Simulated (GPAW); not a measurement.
## BaTiO3 (P4mm): one start, several treatments of the self-energy

Wanted: the gap of BaTiO3 (P4mm) under several approximations, with cost.

Method: PBE and many-body steps on it, plane waves, in GPAW 26.7.0.

The database entry behind the starting cell differs from later determinations by our own check (c/a about 0.6 % short), so it need not match the best structure at ambient conditions.

**1. The structure**

It takes space group P4mm (No. 99, tetragonal). The conventional cell has a = 4.000 Å, b = 4.000 Å, c = 4.018 Å, α = 90.00°, β = 90.00°, γ = 90.00°. Nearest to Ba lie 12 O at 2.79 to 2.88 Å. Nearest to Ti lie 6 O at 1.89 to 2.13 Å. Nearest to O lie 2 Ti at 1.89 to 2.13 Å and 4 Ba at 2.83 Å. Nearest to O lie 2 Ti at 2.00 Å and 4 Ba at 2.79 to 2.88 Å. Farther neighbours and most contacts between anions are not listed.

Structure file:

```cif
data_structure
_symmetry_space_group_name_H-M 'P 1'
_symmetry_Int_Tables_number 1
_cell_length_a 3.9998
_cell_length_b 3.9998
_cell_length_c 4.0180
_cell_angle_alpha 90.000
_cell_angle_beta 90.000
_cell_angle_gamma 90.000
_cell_volume 64.28
loop_
_atom_site_label
_atom_site_type_symbol
_atom_site_fract_x
_atom_site_fract_y
_atom_site_fract_z
_atom_site_occupancy
Ba1 Ba 0.00000 0.00000 0.00000 1
Ti2 Ti 0.50000 0.50000 0.49000 1
O3 O 0.50000 0.50000 0.01900 1
O4 O 0.50000 0.00000 0.51700 1
O5 O 0.00000 0.50000 0.51700 1
```

The cell and positions come from the Crystallography Open Database and are kept as given unless a step says otherwise. Spin-orbit coupling is left out unless a step names it.

**2. Empty states on the mesh, 4×4×4 mesh, 278 bands**

This step: GPAW 26.7.0; DFT, PBE, plane waves, PAW.

The sums over transitions need many empty states on a uniform mesh; this step solves for them.

The input, run.py:

```python
import json
import numpy as np
from gpaw.mpi import world
from gpaw import GPAW

calc = GPAW('gs.gpw').fixed_density(kpts={'size': (4, 4, 4), 'gamma': True},
    parallel={'domain': 1, 'band': 1},
    txt='nscf.txt')
calc.diagonalize_full_hamiltonian(nbands=278)
calc.write('full.gpw', mode='all')
res = {}
kpts = calc.get_ibz_k_points()
res['kpts'] = kpts
res['eigenvalues'] = [calc.get_eigenvalues(kpt=k) for k in range(len(kpts))]
res['n_electrons'] = calc.get_number_of_electrons()

if world.rank == 0:
    with open('result.json', 'w') as f:
        json.dump(res, f, default=lambda x: x.tolist())
```

Command:

```console
$ mpirun -n 8 gpaw python run.py
```

Numbers of over 12 decimals in the logs are rounded to 6 here.

The log of the run:

```text
Diagonalizing LCAO Hamiltonian
Converting LCAO to pw mode
convergence criteria:
- Maximum integral of absolute [eigenst]ate change: 4e-08 eV^2 / valence electron
maximum number of iterations: 100

SCF iterations
|iter     |     time |      energy | eigst |  dens |
|iter:   1|  |             | +0.48 |       |
|iter:   2|  |             | -1.34 |       |
|iter:   3|  |             | -2.46 |       |
[...]
|iter:   7|  |             | -6.40 |       |
|iter:   8|  |             | -7.14 |       |
|iter:   9|  |             | -7.68c|       |
SCF steps: 9
  __  _  _
 | _ |_)|_||  |
 |__||  | ||/\| - 26.7.0

Input parameters:
  mode=PW(ecut=600.0),
  convergence={'density': 1e-06, 'bands': -3},
  gpts=array([24, 24, 24]),
  kpts=MonkhorstPack(size=(4, 4, 4), gamma=True),
  maxiter=100,
  nbands=28,
  occupations=Occupations(name='fermi-dirac', width=0.001, fixmagmom=False),
  parallel={'domain': 1, 'band': 1},
  xc=XC(name='PBE')
Matrix size: 2136x2136
# Writing to full.gpw (mode='all')
  [... matrices ...]

timing:  # [seconds]
  Total: 23.519  # ━━━━━━━━━━━━━━━━━━━━━━━━━━━━━━━━━━━━━━━━━━━━━━━━━━━━━━━━━━
```

The job ended after 31 s (8 MPI ranks of Intel Xeon Platinum 8259CL at 2.50GHz (Skylake/Cascade Lake), shared host; peak memory 4.7 GiB; 4.1 min of CPU time).

This step gave:

* gap: 1.813 eV
* k of the valence top: 0.5, 0.5, 0.5
* k of the conduction bottom: 0, 0, 0
* least direct gap: 2.091 eV
* k points computed: 18
* lowest point of the top converged band, above the valence top: 130.1232 eV

On this mesh the gap is 1.813 eV.

**3. G0W0, Godby-Needs plasmon pole**

G0W0 replaces the xc potential by the self-energy, built once from these orbitals. Only a window of levels is corrected, while the sums run over the empty bands that the input names.

This step: G0W0 with a vertex from the rALDA kernel on PBE, plane waves, PAW.

The input, run.py:

```python
import json
import numpy as np
from gpaw.mpi import world
from gpaw.response.g0w0 import G0W0

gw = G0W0('full.gpw',
    filename='gw',
    kpts=[0, 17],
    bands=(18, 22),
    ecut=150,
    nbands=268,
    integrate_gamma='WS',
    ppa=True,
    xc='rALDA',
    fxc_mode=None,
    fxc_modes=['GWP', 'GWS', 'GWG'],
    do_GW_too=True)
gw.calculate()
res = {mode: {k: v for k, v in r.items() if k != 'sigma_eskwn'}
       for mode, r in gw.all_results.items()}

if world.rank == 0:
    with open('result.json', 'w') as f:
        json.dump(res, f, default=lambda x: x.tolist())
```

Command:

```console
$ mpirun -n 8 gpaw python run.py
```

The log of the run:

```text
Using integrator: PointIntegrator
FrequencyGridDescriptor(from 0.000+0.000j to 0.000+27.211j eV, 2 points)
Nonperiodic BCs:  [False False False]
Using integrator: PointIntegrator
FrequencyGridDescriptor(from 0.000+0.000j to 0.000+27.211j eV, 2 points)
Nonperiodic BCs:  [False False False]
  ___  _ _ _
 |   || | | |
 | | || | | |
 |__ ||_____|
 |___|

BZ k-points: Symmetries present (total): 8

  [... matrices ...]
64 k-points: 4 x 4 x 4 Monkhorst-Pack grid + [1/8,1/8,1/8]
18 k-points in the irreducible part of the Brillouin zone
       k-points in crystal coordinates                weights
   0:     0.00000000    0.00000000    0.00000000          1/64
   1:     0.00000000    0.00000000    0.25000000          2/64
   2:     0.00000000    0.00000000    0.50000000          1/64
   3:     0.25000000    0.00000000    0.00000000          4/64
   4:     0.25000000    0.00000000    0.25000000          8/64
   5:     0.25000000    0.00000000    0.50000000          4/64
   6:     0.25000000    0.25000000    0.00000000          4/64
   7:     0.25000000    0.25000000    0.25000000          8/64
   8:     0.25000000    0.25000000    0.50000000          4/64
   9:     0.50000000    0.00000000    0.00000000          2/64
          ...
  17:     0.50000000    0.50000000    0.50000000          1/64

Distributing spins, k-points and bands (1 x 2 x 4) over 8 processes
Number of blocks: 1

Quasi particle states:
k-points (IBZ indices): [0, 17]
Band range: (18, 22)
  [... matrices ...]
Computational parameters:
Plane wave cut-off: 150 eV
Number of bands: 268
Coulomb cutoff: None
Broadening: 0.1 eV

fxc modes: GW, GWG, GWP, GWS
Kernel: rALDA
Using Godby-Needs plasmon-pole approximation:
  Fitting energy: i*E0, E0 = 1.000 Hartree
Summing all q:

Calculating screened Coulomb potential
No Coulomb truncation
FrequencyGridDescriptor(from 0.000+0.000j to 0.000+27.211j eV, 2 points)
Removing empty qpoint cache files...

Calculating chi0 body with:
    Ground state adapter containing:
    Number of spins: 1
    Number of kpoints: 64
    Number of irreducible kpoints: 18
    Number of completely occupied states: 20
    Number of partially occupied states: 20
    Occupied states memory: 4.21875 M / cpu

    Linear response parametrization:
    q_c: [0.0, 0.0, 0.0]
    Number of frequency points: 2
    Planewave cutoff: 150.0
    Number of bands: 268
    Number of planewaves: 253
    Broadening (eta): 1e-06
    comm.size: 8
    kncomm.size: 8
    blockcomm.size: 1

    Memory estimate of potentially large arrays:
        chi0_wGG: 1.953400 M / cpu
Integrating chi0 body.

Symmetries of q_c:
    Direct symmetries (Uq -> q): 8
    Indirect symmetries (TUq -> q): 8
In total 16 allowed symmetries.

  [... matrices ...]
18 groups of equivalent kpoints. 71.875% reduction.

Integral kind: response function
Integrating chi0 head and wings.

Symmetries of q_c:
    Direct symmetries (Uq -> q): 8
    Indirect symmetries (TUq -> q): 8
In total 16 allowed symmetries.

  [... matrices ...]
18 groups of equivalent kpoints. 71.875% reduction.

Integral kind: response function wings
Calculating rALDA kernel at 150.0 eV cutoff
q point 0 complete
q point 1 complete
q point 2 complete
q point 3 complete
q point 4 complete
q point 5 complete
[...]
q point 12 complete
q point 13 complete
q point 14 complete
[... the further q-points ...]

Results:
f:      Occupation numbers
eps:     KS-eigenvalues [eV]
vxc:     KS vxc [eV]
exx:     Exact exchange [eV]
sigma:   Self-energies [eV]
dsigma:  Self-energy derivatives
Z:       Renormalization factors
qp:      QP-energies [eV]

k-point 0 (0): (0.000, 0.000, 0.000)                GWP
band       f     eps     vxc     exx   sigma  dsigma       Z      qp
                                                                  GWP
  18   1.000   7.398 -21.144 -25.629   4.281  -0.332   0.751   7.245
  19   1.000   7.398 -21.144 -25.630   4.281  -0.332   0.751   7.244
  20   0.000   9.489 -20.207 -12.591  -5.861  -0.311   0.763  10.829
  21   0.000   9.702 -20.398 -13.096  -5.548  -0.313   0.761  11.038
                                                                  GWS
  18   1.000   7.398 -21.144 -25.629   4.184  -0.292   0.774   7.165
  19   1.000   7.398 -21.144 -25.630   4.184  -0.292   0.774   7.164
[...]
GWG
[...]
GW
[...]
k-point 1 (17): (0.500, 0.500, 0.500)                GWP
band       f     eps     vxc     exx   sigma  dsigma       Z      qp
                                                                  GWP
[...]
GWS
[...]
GWG
[...]
GW
[...]
19   1.000   7.676 -20.833 -25.895   4.678  -0.326   0.754   7.386
  20   0.000  11.873 -23.713 -14.744  -6.571  -0.380   0.725  13.612
  21   0.000  11.873 -23.713 -14.744  -6.571  -0.380   0.725  13.612
```

It took 19 min on 8 MPI ranks; peak memory 12 GiB; 2.5 h of CPU time.

Numbers from this step:

```yaml
gap_with_the_vertex_in_the_polarisability: 3.314 eV
gap_with_the_vertex_in_the_self_energy: 3.839 eV
gap_with_the_vertex_in_both: 3.596 eV
g0w0_gap_on_the_points_computed: 3.575 eV
least_direct_g0w0_gap_on_the_computed_points: 3.831 eV
z_at_the_valence_top: 0.7542
z_at_the_conduction_bottom: 0.7695
starting_gap_on_the_mesh: 1.813 eV
k_of_the_valence_top: 0.5, 0.5, 0.5
k_of_the_conduction_bottom: 0, 0, 0
```

The gap on the mesh goes from 1.81 eV to 3.58 eV, a correction of +1.76 eV.

**4. G0W0 with rALDA vertex**

run.py, as its differences from that of step 3:

```diff
@@ -9,4 +9,4 @@
     bands=(18, 22),
-    ecut=150,
-    nbands=268,
+    ecut=90,
+    nbands=124,
     integrate_gamma='WS',
@@ -14,5 +14,3 @@
     xc='rALDA',
-    fxc_mode=None,
-    fxc_modes=['GWP', 'GWS', 'GWG'],
-    do_GW_too=True)
+    fxc_mode='GWG')
 gw.calculate()
```

Command:

```console
$ mpirun -n 8 gpaw python run.py
```

The log of the run:

```text
Using integrator: PointIntegrator
FrequencyGridDescriptor(from 0.000+0.000j to 0.000+27.211j eV, 2 points)
Nonperiodic BCs:  [False False False]
Using integrator: PointIntegrator
FrequencyGridDescriptor(from 0.000+0.000j to 0.000+27.211j eV, 2 points)
Nonperiodic BCs:  [False False False]
  ___  _ _ _
 |   || | | |
 | | || | | |
 |__ ||_____|
 |___|

BZ k-points: Symmetries present (total): 8

  [... matrices ...]
64 k-points: 4 x 4 x 4 Monkhorst-Pack grid + [1/8,1/8,1/8]
18 k-points in the irreducible part of the Brillouin zone
       k-points in crystal coordinates                weights
   0:     0.00000000    0.00000000    0.00000000          1/64
   1:     0.00000000    0.00000000    0.25000000          2/64
   2:     0.00000000    0.00000000    0.50000000          1/64
[...]
9:     0.50000000    0.00000000    0.00000000          2/64
          ...
  17:     0.50000000    0.50000000    0.50000000          1/64

Distributing spins, k-points and bands (1 x 2 x 4) over 8 processes
Number of blocks: 1

Quasi particle states:
k-points (IBZ indices): [0, 17]
Band range: (18, 22)
  [... matrices ...]
Computational parameters:
Plane wave cut-off: 90 eV
Number of bands: 124
Coulomb cutoff: None
Broadening: 0.1 eV

fxc modes: GWG
Kernel: rALDA
Using Godby-Needs plasmon-pole approximation:
  Fitting energy: i*E0, E0 = 1.000 Hartree
Summing all q:

Calculating screened Coulomb potential
No Coulomb truncation
FrequencyGridDescriptor(from 0.000+0.000j to 0.000+27.211j eV, 2 points)
Removing empty qpoint cache files...

Calculating chi0 body with:
    Ground state adapter containing:
    Number of spins: 1
    Number of kpoints: 64
    Number of irreducible kpoints: 18
    Number of completely occupied states: 20
    Number of partially occupied states: 20
    Occupied states memory: 4.21875 M / cpu

    Linear response parametrization:
    q_c: [0.0, 0.0, 0.0]
    Number of frequency points: 2
    Planewave cutoff: 90.0
    Number of bands: 124
    Number of planewaves: 123
    Broadening (eta): 1e-06
    comm.size: 8
    kncomm.size: 8
    blockcomm.size: 1

    Memory estimate of potentially large arrays:
        chi0_wGG: 0.461700 M / cpu
Integrating chi0 body.

Symmetries of q_c:
    Direct symmetries (Uq -> q): 8
    Indirect symmetries (TUq -> q): 8
In total 16 allowed symmetries.

  [... matrices ...]
18 groups of equivalent kpoints. 71.875% reduction.

Integral kind: response function
Integrating chi0 head and wings.

Symmetries of q_c:
    Direct symmetries (Uq -> q): 8
    Indirect symmetries (TUq -> q): 8
In total 16 allowed symmetries.

  [... matrices ...]
18 groups of equivalent kpoints. 71.875% reduction.

Integral kind: response function wings
Calculating rALDA kernel at 90.0 eV cutoff
q point 0 complete
q point 1 complete
q point 2 complete
[...]
q point 14 complete
q point 15 complete
[... the further q-points ...]

Results:
f:      Occupation numbers
eps:     KS-eigenvalues [eV]
vxc:     KS vxc [eV]
exx:     Exact exchange [eV]
sigma:   Self-energies [eV]
dsigma:  Self-energy derivatives
Z:       Renormalization factors
qp:      QP-energies [eV]

k-point 0 (0): (0.000, 0.000, 0.000)                GWG
band       f     eps     vxc     exx   sigma  dsigma       Z      qp
                                                                  GWG
  18   1.000   7.398 -21.144 -25.629   4.553  -0.301   0.769   7.450
  19   1.000   7.398 -21.144 -25.630   4.553  -0.301   0.769   7.449
  20   0.000   9.489 -20.207 -12.591  -5.389  -0.292   0.774  11.213
[...]
k-point 1 (17): (0.500, 0.500, 0.500)                GWG
band       f     eps     vxc     exx   sigma  dsigma       Z      qp
                                                                  GWG
[...]
20   0.000  11.873 -23.713 -14.744  -6.269  -0.371   0.729  13.843
  21   0.000  11.873 -23.713 -14.744  -6.268  -0.371   0.729  13.843
```

The job ended after 4.3 min (8 MPI ranks; peak memory 7.4 GiB).

Numbers from this step:

* quasiparticle gap on the points computed: 3.511 eV
* least direct quasiparticle gap on the computed points: 3.762 eV
* Z at the valence top: 0.7624
* Z at the conduction bottom: 0.7741
* starting gap on the mesh: 1.813 eV
* k of the valence top: 0.5, 0.5, 0.5
* k of the conduction bottom: 0, 0, 0

Against G0W0 in GPAW (4×4×4 mesh, 268 bands, screening to 150 eV, Godby-Needs plasmon pole), the gap moves by −0.064 eV.

**5. The runs together**

Times are wall times on 8 MPI ranks of Intel Xeon Platinum 8259CL at 2.50GHz (Skylake/Cascade Lake), shared host, good to a factor of about two.

```csv
run,mesh,bands,screening cutoff (eV),DFT gap (eV),gap on the mesh (eV),direct (eV),time
"G0W0, Godby-Needs plasmon pole",4×4×4,268,150,1.813,3.575,3.831,19 min
G0W0 with rALDA vertex,4×4×4,124,90,1.813,3.511,3.762,4.3 min
```

**6. Summary of results**

- G0W0, Godby-Needs plasmon pole: 3.575 eV
- G0W0 with rALDA vertex: 3.511 eV
- known limits: not at the basis limit; no spin-orbit coupling; coarse k mesh

In words: G0W0 with rALDA vertex: −0.064 eV against G0W0, Godby-Needs plasmon pole, at other bands or cutoff, so not like for like. With the rALDA kernel as a vertex the gap is 3.31 eV (in the polarisability), 3.84 eV (in the self-energy) and 3.60 eV (in both), against 3.58 eV without. Bands and cutoff are finite, so the gap is not at the basis limit. The miss can reach some tenths of an eV and take either sign; the mesh is an error of its own. These stock PAW sets were not made for GW. In the G0W0 runs levels were corrected at 2 k points alone, so a gap called «on the mesh» is the least over those, and an edge elsewhere would be missed. The 4×4×4 mesh is coarse for this cell, which bears on the long-range parts of exchange and screening. The many-body steps are scalar-relativistic: spin-orbit coupling is not in them.

[Paths, hosts, dates, memory and timing lines, banners, echoed tables and standing remarks are left out of the program output.]

[Logs are printed without paths, hosts, clocks, repeated set-up lines and the standing remarks that a program may print on its own settings, such as how far it seeks lower states.]

[Runs of the session that timed out or met a known fault of the program may be left out.]

[Hosts, paths, dates, database ids (printed as entryN), source tags and the programs' standing remarks are cut or masked in the printed files.]
